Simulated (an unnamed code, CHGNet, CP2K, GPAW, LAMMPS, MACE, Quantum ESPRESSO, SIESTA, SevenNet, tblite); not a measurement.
## SIESTA runs on free surface of ionic liquid triethylsulfonium Cl- with Li salt at 450 K (71 atoms)

Wanted: SIESTA inputs and outputs for free surface of ionic liquid triethylsulfonium Cl- with Li salt at 450 K (71 atoms), checked against a plane-wave reference.

Program: SIESTA 5.4.2. Level of theory: the method is named at each step. Results are calculated unless marked as measured.

## (1) Set-up

The cell holds 71 atoms: 18 C, 3 S, 45 H, 4 Cl and 1 Li. Cell: a = 8.913 Å, b = 8.913 Å, c = 21.571 Å, α = 90.0°, β = 90.0°, γ = 90.0°. 3 triethylsulfonium, 4 Cl-, 1 Li+ placed at random, at 1.11 g/cm³, as a film with 12 Å of vacuum; overlaps pushed apart, then 10 ps at 490 K with Joung-Cheatham ions (J. Phys. Chem. B 112, 9020 (2008)); MMFF94 bonds, angles, torsions, charges and radii (Halgren, J. Comput. Chem. 17, 490 (1996)) in harmonic and 12-6 forms; charges of ions scaled by 0.8. Snapshot after 30 ps at 450 K and fixed volume. Vacuum lies along c.

The yardstick, on the same geometry:

- method: Kohn-Sham DFT, PBE, PAW, plane waves (unnamed code); cutoff 420 eV, Γ point, fermi-dirac smearing of 0.05 eV; PAW set soft_2
- r.m.s. force component: 1.025 eV/Å
- longest force: 4.289 eV/Å
- gap (highest filled to lowest empty level): 0.8237 eV
- SCF cycles: 8
- time: 4.2 s on 8 threads of Arm Neoverse V2, shared host
- CPU time: 29 s

## (2) PBE, DZP, shift 0.01 Ry, mesh 300 Ry

Method: Kohn-Sham DFT, PBE, PseudoDojo 0.4.1 norm-conserving pseudopotentials (converted to PSML), numerical atomic orbitals (DZP), diagonalisation.

The .psml files are PseudoDojo norm-conserving potentials that we converted to this format, checked against plane waves on the same files for H, C, O, Si, Ge and Ca alone.

input.fdf

```
SystemLabel cell
NumberOfAtoms 71
NumberOfSpecies 5
%block ChemicalSpeciesLabel
  1 6 C
  2 16 S
  3 1 H
  4 17 Cl
  5 3 Li
%endblock ChemicalSpeciesLabel
LatticeConstant 1.0 Ang
%block LatticeVectors
  8.91343 0.00000 0.00000
  0.00000 8.91343 0.00000
  0.00000 0.00000 21.57117
%endblock LatticeVectors
PAO.BasisSize DZP
PAO.EnergyShift 0.01 Ry
PAO.Polarization.NonPerturbative T
XC.Functional GGA
XC.Authors PBE
MeshCutoff 300 Ry
%block kgrid_Monkhorst_Pack
  1 0 0 0.0
  0 1 0 0.0
  0 0 1 0.0
%endblock kgrid_Monkhorst_Pack
SolutionMethod diagon
OccupationFunction FD
ElectronicTemperature 580 K
SCF.Mixer.Method Pulay
SCF.Mixer.Weight 0.15
SCF.Mixer.History 8
SCF.Mix Hamiltonian
MaxSCFIterations 300
SCF.DM.Tolerance 1e-04
SCF.H.Tolerance 1.0e-3 eV
WriteForces T
Write.HirshfeldPop T
Write.VoronoiPop T
Write.DM F
Write.H F
XML.Write F
AtomicCoordinatesFormat Fractional
%block AtomicCoordinatesAndAtomicSpecies
  0.98103 0.76310 0.08700 1
  0.06045 0.83475 0.14274 1
  0.18694 0.69586 0.17676 2
  0.33975 0.68320 0.12226 1
  0.42634 0.81942 0.10026 1
  0.28047 0.81880 0.22884 1
  0.25358 0.78075 0.29425 1
  0.04207 0.73083 0.04488 3
  0.90461 0.83829 0.06565 3
  0.91014 0.68042 0.10572 3
  0.13393 0.92740 0.12664 3
  0.98398 0.89064 0.17129 3
  0.41316 0.60035 0.13796 3
  0.29272 0.63677 0.07945 3
  0.42780 0.83524 0.05084 3
  0.38668 0.93125 0.12018 3
  0.54567 0.79386 0.11099 3
  0.24940 0.93466 0.22090 3
  0.39271 0.81134 0.22327 3
  0.30101 0.86659 0.32392 3
  0.13489 0.75770 0.30344 3
  0.31180 0.68784 0.30680 3
  0.11002 0.29076 0.21974 1
  0.96237 0.28967 0.24949 1
  0.95222 0.19841 0.32382 2
  0.76718 0.25132 0.34454 1
  0.66434 0.14365 0.30646 1
  0.05383 0.34898 0.36089 1
  0.04737 0.30706 0.42829 1
  0.15684 0.17087 0.21665 3
  0.19961 0.33613 0.25056 3
  0.11454 0.33829 0.17190 3
  0.87370 0.23943 0.21942 3
  0.94973 0.40764 0.25386 3
  0.75344 0.22467 0.39266 3
  0.73858 0.36880 0.33930 3
  0.64570 0.19724 0.26244 3
  0.70256 0.03621 0.29822 3
  0.55292 0.14063 0.32379 3
  0.00472 0.45436 0.34597 3
  0.17111 0.34359 0.35006 3
  0.93632 0.26821 0.44066 3
  0.13432 0.22645 0.43586 3
  0.08905 0.38234 0.46362 3
  0.75859 0.64335 0.91881 1
  0.82842 0.49444 0.93352 1
  0.98379 0.46782 0.87302 2
  0.04415 0.27921 0.89838 1
  0.94856 0.16351 0.85840 1
  0.12076 0.55977 0.91803 1
  0.26544 0.56612 0.88634 1
  0.70286 0.68596 0.96169 3
  0.66331 0.62323 0.88514 3
  0.84060 0.71842 0.89448 3
  0.88547 0.51322 0.97600 3
  0.73984 0.40107 0.93650 3
[... 11 atom lines left out ...]
  0.76605 0.73307 0.40266 4
  0.67238 0.45473 0.12870 4
  0.28517 0.26609 0.04217 4
  0.56341 0.24400 0.07364 5
%endblock AtomicCoordinatesAndAtomicSpecies
```

The run is started by

```bash
OMP_NUM_THREADS=1 siesta < input.fdf > output.txt
```

Log:

```text
Version         : 5.4.2
reinit: System Name:
reinit: System Label: cell
initatom: Reading input for the pseudopotentials and atomic orbitals ----------
Species number:   1 Atomic number:    6 Label: C
Species number:   2 Atomic number:   16 Label: S
Species number:   3 Atomic number:    1 Label: H
Species number:   4 Atomic number:   17 Label: Cl
Species number:   5 Atomic number:    3 Label: Li
Ground state valence configuration (from tables):   2s02  2p02  3d00  4f00
Ground state valence configuration (from tables):   3s02  3p04  3d00  4f00
Ground state valence configuration (from tables):   1s01  2p00  3d00  4f00
Ground state valence configuration (from tables):   3s02  3p05  3d00  4f00
Ground state valence configuration (from tables):   2s01  2p00  3d00  4f00
---- Processing specs for species: C
GGA--PBE XC_GGA_X_PBE--XC_GGA_C_PBE pb
---- Processing specs for species: S
GGA--PBE XC_GGA_X_PBE--XC_GGA_C_PBE pb
---- Processing specs for species: H
GGA--PBE XC_GGA_X_PBE--XC_GGA_C_PBE pb
---- Processing specs for species: Cl
GGA--PBE XC_GGA_X_PBE--XC_GGA_C_PBE pb
---- Processing specs for species: Li
GGA--PBE XC_GGA_X_PBE--XC_GGA_C_PBE pb
Semicore shell(s) with  2 electrons included in the valence for Li
Semicore shell(s): 1s
C pseudopotential only contains V_ls up to l=1 -- lmxkb reset.
S pseudopotential only contains V_ls up to l=2 -- lmxkb reset.
H pseudopotential only contains V_ls up to l=1 -- lmxkb reset.
Cl pseudopotential only contains V_ls up to l=2 -- lmxkb reset.
Li pseudopotential only contains V_ls up to l=1 -- lmxkb reset.
Using PAO.SplitTailNorm
%block ChemicalSpeciesLabel
    1    6 C                       # Species index, atomic number, species label
    2   16 S                       # Species index, atomic number, species label
    3    1 H                       # Species index, atomic number, species label
    4   17 Cl                      # Species index, atomic number, species label
[... lines left out ...]
Total number of electrons:   166.000000
[... lines left out ...]
outcell: Cell angles (23,13,12) (deg):     90.0000     90.0000     90.0000
outcell: Cell volume (Ang**3)        :   1713.8129
Gamma-point calculation with interaction between periodic images
Gamma-point calculation with interaction between periodic images
Some features might not work optimally:
Some features might not work optimally:
e.g. DM initialization from atomic data
e.g. DM initialization from atomic data
new_DM -- step:     1
Initializing Density Matrix...
Attempting to read DM from file... Failed...
DM filled with atomic data:
InitMesh: MESH = 96 x 96 x 240 = 2211840
InitMesh: Mesh cutoff (required, used) =   300.000   320.594 Ry
stepf: Fermi-Dirac step function
        iscf     Eharris(eV)        E_KS(eV)     FreeEng(eV)     dDmax    Ef(eV) dHmax(eV)
   scf:    1    -6529.522922    -6517.567856    -6517.567856  1.951344 -5.003294  9.069005
   scf:    2    -6540.818730    -6530.034724    -6530.034724  0.163808 -4.610156  6.670374
   scf:    3    -6541.902354    -6538.770006    -6538.770904  0.354263 -3.333923  2.111886
[...]
scf:   22    -6539.129108    -6539.129073    -6539.165839  0.000059 -2.810142  0.001824
   scf:   23    -6539.129164    -6539.129119    -6539.165839  0.000081 -2.810162  0.000239
SCF Convergence by DM+H criterion
max |DM_out - DM_in|         :     0.0000806373
max |H_out - H_in|      (eV) :     0.0002392513
SCF cycle converged after 23 iterations
Using DM_out to compute the final energy and forces
siesta: E_KS(eV) =            -6539.1291
siesta: E_KS - E_eggbox =     -6539.1291
siesta: Atomic forces (eV/Ang):
     1    0.865064    0.827112    0.389343
     2    1.945252   -0.541493   -3.813218
     3   -0.249001    0.263782   -0.045847
[...]
70    0.142276    0.325376    0.181976
    71   -0.191356    0.068161   -0.466547
----------------------------------------
   Tot   -0.002937   -0.001228   -0.001429
----------------------------------------
   Max    4.319964
   Res    1.180555    sqrt( Sum f_i^2 / 3N )
----------------------------------------
   Max    4.319964    constrained
Stress tensor Voigt[x,y,z,yz,xz,xy] (kbar):      -21.71      -12.22      -15.73       -0.84        5.18        6.37
(Free)E + p*V (eV/cell)    -6521.4575
Target enthalpy (eV/cell)    -6539.1658
siesta: Program's energy decomposition (eV):
siesta: Ebs     =     -2092.024949
siesta: Eions   =     11423.273341
siesta: Ena     =      3504.240329
siesta: Ekin    =      3795.303087
siesta: Enl     =        17.788160
siesta: DEna    =      -172.975361
siesta: DUscf   =        22.230866
siesta: Ex      =     -2097.096772
siesta: Ec      =      -185.346087
siesta: Exc     =     -2282.442859
siesta: Eharris =     -6539.129164
siesta: Etot    =     -6539.129119
siesta: FreeEng =     -6539.165839
siesta: Final energy (eV):
siesta:  Band Struct. =   -2092.024949
siesta:       Kinetic =    3795.303087
siesta:       Hartree =   12256.478655
siesta:         Exch. =   -2097.096772
siesta:         Corr. =    -185.346087
siesta:   Exch.-corr. =   -2282.442859
siesta:  Ion-electron =  -27950.592050
siesta:       Ion-ion =    7642.124048
siesta:         Total =   -6539.129119
siesta:         Fermi =      -2.810162
siesta: Stress tensor (static) (eV/Ang**3):
siesta:    -0.013549    0.003975    0.003236
siesta:     0.003975   -0.007628   -0.000526
siesta:     0.003236   -0.000526   -0.009821
siesta: Cell volume =       1713.812941 Ang**3
siesta: Pressure (static):
siesta:                Solid            Molecule  Units
siesta:           0.00011254          0.00005564  Ry/Bohr**3
siesta:           0.01033271          0.00510846  eV/Ang**3
siesta:          16.55482943          8.18465078  kBar
    Orbital volume contribution        =          22.129008 eV
    (Free)E + p_basis*V_orbitals       =       -6517.036832 eV
    (Free)Eharris+ p_basis*V_orbitals  =       -6517.036877 eV
Hirshfeld Atomic Populations:
Atom #   charge [q] valence [e]  Species
     1    -0.082656    4.082656  C
     2    -0.004778    4.004778  C
     3     0.403311    5.596689  S
     4    -0.020529    4.020529  C
[...]
8     0.032869    0.967131  H
     9     0.028070    0.971930  H
    10     0.011701    0.988299  H
[...]
25     0.411748    5.588252  S
[...]
47     0.363024    5.636976  S
[...]
67    -0.466113    7.466113  Cl
    68    -0.762787    7.762787  Cl
    69    -0.439053    7.439053  Cl
[...]
71     0.019662    2.980338  Li
--------------------
 Total     0.000005
Voronoi Atomic Populations:
Atom #   charge [q] valence [e]  Species
[...]
3     0.342750    5.657250  S
[...]
25     0.349044    5.650956  S
[...]
47     0.308836    5.691164  S
[...]
50    -0.017219    4.017219  C
    51    -0.026277    4.026277  C
[...]
65     0.013425    0.986575  H
    66     0.020983    0.979017  H
[...]
69    -0.418822    7.418822  Cl
    70    -0.462246    7.462246  Cl
    71    -0.036807    3.036807  Li
--------------------
 Total     0.000005
```

Banners, paths, timers and routine set-up lines are dropped from the logs unmarked, and long logs keep their key lines alone; longer cuts are marked.

Against the reference:

- r.m.s. force component: 1.181 eV/Å
- r.m.s. difference of force components: 330 meV/Å
- longest difference of force vectors: 1017 meV/Å
- force difference over r.m.s. force: 32.19 %
- slope of forces against the reference's: 1.111
- correlation of force components: 0.965

This run lies far from the reference in forces at the same functional.

Length of the force difference by element (eV/Å):

| element | atoms | mean | most |
| --- | --- | --- | --- |
| C | 18 | 0.34 | 0.57 |
| Cl | 4 | 0.19 | 0.45 |
| H | 45 | 0.62 | 0.96 |
| Li | 1 | 0.16 | 0.16 |
| S | 3 | 0.84 | 1.0 |

A closer look about H19, which bears the longest force: 9 atoms, nearest first, numbered in the order of the input, with positions taken from that point.

| atom | x | y | z | distance (Å) | bonds | Hirshfeld charge (e) | Fx | Fy | Fz (eV/Å) |
| --- | --- | --- | --- | --- | --- | --- | --- | --- | --- |
| H19 | 0.00 | 0.00 | 0.00 | 0.00 | 1 | 0.05 | 4.32 | -0.30 | -1.19 |
| C6 | -1.00 | 0.07 | 0.12 | 1.01 | 4 | -0.03 | -2.57 | 0.66 | 1.21 |
| H18 | -1.28 | 1.10 | -0.05 | 1.69 | 1 | 0.04 | -0.41 | 0.84 | -0.60 |
| C7 | -1.24 | -0.27 | 1.53 | 1.99 | 4 | -0.08 | -2.30 | 1.73 | 0.34 |
| H22 | -0.72 | -1.10 | 1.80 | 2.23 | 1 | 0.04 | 2.14 | -3.67 | 1.04 |
| S3 | -1.83 | -1.03 | -1.00 | 2.33 | 3 | 0.40 | -0.25 | 0.26 | -0.05 |
| H20 | -0.82 | 0.49 | 2.17 | 2.37 | 1 | 0.05 | -0.04 | 0.93 | 0.70 |
| H16 | -0.05 | 1.07 | -2.22 | 2.47 | 1 | 0.03 | 0.58 | -0.61 | -0.26 |
| C4 | -0.47 | -1.14 | -2.18 | 2.50 | 4 | -0.02 | -1.71 | 1.25 | -2.63 |

Forces lie 32 % from the reference's.

## (3) PBE, SZ, shift 0.01 Ry, mesh 300 Ry

Method: Kohn-Sham DFT, PBE, PseudoDojo 0.4.1 norm-conserving pseudopotentials (converted to PSML), numerical atomic orbitals (SZ), diagonalisation.

Edit input.fdf of step 2 so:

```diff
@@ -16,3 +16,3 @@
 %endblock LatticeVectors
-PAO.BasisSize DZP
+PAO.BasisSize SZ
 PAO.EnergyShift 0.01 Ry
```

Log:

```text
Version         : 5.4.2
reinit: System Name:
reinit: System Label: cell
initatom: Reading input for the pseudopotentials and atomic orbitals ----------
Species number:   1 Atomic number:    6 Label: C
Species number:   2 Atomic number:   16 Label: S
Species number:   3 Atomic number:    1 Label: H
Species number:   4 Atomic number:   17 Label: Cl
[... lines left out ...]
SCF Convergence by DM+H criterion
[... lines left out ...]
SCF cycle converged after 64 iterations
[... lines left out ...]
   Max    8.067209
[... lines left out ...]
   Max    8.067209    constrained
Stress tensor Voigt[x,y,z,yz,xz,xy] (kbar):      -92.53      -84.49      -83.22        2.38        7.76        9.73
[... lines left out ...]
siesta: FreeEng =     -6472.910141
[... lines left out ...]
siesta:         Fermi =      -2.246130
[... lines left out ...]
siesta:          86.74710536         49.05786050  kBar
[... lines left out ...]
    10     0.028804    0.971196  H
[...]
25     0.344029    5.655971  S
[...]
47     0.318283    5.681717  S
[...]
67    -0.479035    7.479035  Cl
    68    -0.539924    7.539924  Cl
    69    -0.515996    7.515996  Cl
[...]
71     0.221471    2.778529  Li
--------------------
 Total     0.000000
Voronoi Atomic Populations:
Atom #   charge [q] valence [e]  Species
[...]
3     0.381950    5.618050  S
[...]
25     0.348984    5.651016  S
[...]
47     0.330304    5.669696  S
[...]
50     0.008322    3.991678  C
    51     0.007730    3.992270  C
[...]
65    -0.000142    1.000142  H
    66     0.000275    0.999725  H
[...]
69    -0.523968    7.523968  Cl
    70    -0.513678    7.513678  Cl
    71     0.170372    2.829628  Li
--------------------
 Total    -0.000000
```

Compared with the plane-wave run:

```
r.m.s. force component                  : 2.405 eV/Å
r.m.s. difference of force components   : 1999 meV/Å
longest difference of force vectors     : 8354 meV/Å
force difference over r.m.s. force      : 195 %
slope of forces against the reference's : 1.351
correlation of force components         : 0.5757
```

This is a coarse setting, run to see what it loses.

Against the first run (32 %), the force difference from the reference is 195 % (64 SCF steps against 23), with 147 basis functions against 556: the smaller basis costs accuracy.

## (4) PBE, TZP, shift 0.01 Ry, mesh 300 Ry

Method: Kohn-Sham DFT, PBE, PseudoDojo 0.4.1 norm-conserving pseudopotentials (converted to PSML), numerical atomic orbitals (TZP), diagonalisation.

Edit input.fdf of step 3 so:

```diff
@@ -16,3 +16,3 @@
 %endblock LatticeVectors
-PAO.BasisSize SZ
+PAO.BasisSize TZP
 PAO.EnergyShift 0.01 Ry
```

Log:

```text
Version         : 5.4.2
reinit: System Name:
reinit: System Label: cell
initatom: Reading input for the pseudopotentials and atomic orbitals ----------
Species number:   1 Atomic number:    6 Label: C
Species number:   2 Atomic number:   16 Label: S
Species number:   3 Atomic number:    1 Label: H
Species number:   4 Atomic number:   17 Label: Cl
Species number:   5 Atomic number:    3 Label: Li
Ground state valence configuration (from tables):   2s02  2p02  3d00  4f00
Ground state valence configuration (from tables):   3s02  3p04  3d00  4f00
[... lines left out ...]
SCF Convergence by DM+H criterion
[... lines left out ...]
SCF cycle converged after 26 iterations
[... lines left out ...]
   Max    4.326335
[... lines left out ...]
   Max    4.326335    constrained
Stress tensor Voigt[x,y,z,yz,xz,xy] (kbar):      -21.47      -12.23      -15.63       -0.93        5.12        6.29
[... lines left out ...]
siesta: FreeEng =     -6540.150183
[... lines left out ...]
siesta:         Fermi =      -2.849708
[... lines left out ...]
siesta:          16.44423790          7.79428474  kBar
[... lines left out ...]
    (Free)E + p_basis*V_orbitals       =       -6513.088133 eV
    (Free)Eharris+ p_basis*V_orbitals  =       -6513.088104 eV
Hirshfeld Atomic Populations:
Atom #   charge [q] valence [e]  Species
     1    -0.084077    4.084077  C
     2    -0.006133    4.006133  C
     3     0.401706    5.598294  S
     4    -0.021328    4.021328  C
[...]
8     0.033004    0.966996  H
     9     0.028987    0.971013  H
    10     0.012596    0.987404  H
[...]
25     0.410695    5.589305  S
[...]
47     0.363655    5.636345  S
[...]
67    -0.466340    7.466340  Cl
    68    -0.768201    7.768201  Cl
    69    -0.439691    7.439691  Cl
[...]
71     0.020649    2.979351  Li
--------------------
 Total     0.000005
Voronoi Atomic Populations:
Atom #   charge [q] valence [e]  Species
[...]
3     0.341677    5.658323  S
[...]
25     0.349097    5.650903  S
[...]
47     0.310106    5.689894  S
[...]
50    -0.018504    4.018504  C
    51    -0.026033    4.026033  C
[...]
65     0.013251    0.986749  H
    66     0.021625    0.978375  H
[...]
69    -0.420716    7.420716  Cl
    70    -0.464315    7.464315  Cl
    71    -0.033616    3.033616  Li
--------------------
 Total     0.000005
```

Against the reference:

```yaml
r_m_s_force_component: 1.18 eV/Å
r_m_s_difference_of_force_components: 339.3 meV/Å
longest_difference_of_force_vectors: 974.4 meV/Å
force_difference_over_r_m_s_force: 33.1 %
slope_of_forces_against_the_reference_s: 1.107
correlation_of_force_components: 0.9622
```

This run lies far from the reference in forces at the same functional.

Against the first run (32 %), the force difference from the reference is 33 %, with 702 basis functions against 556: size alone doesn't set the difference here.

(Part 1 of 2 ends here.)

[Also dropped from logs without a mark: logging warnings of Python, and SIESTA's first energy breakdown and zero terms.]

[Logs are printed without paths, hosts, clocks, repeated set-up lines and the standing remarks that a program may print on its own settings, such as how far it seeks lower states.]

[Hosts, paths, dates, database ids (printed as entryN), source tags and the programs' standing remarks are cut or masked in the printed files.]

[The MMFF94 radii named for the starting cell were scaled by 0.96; in molecules described by MMFF94, hydrogen bound to N, O or S took a small fixed 12-6 site in their place.]

[This study's Quantum ESPRESSO runs used version 7.5.]
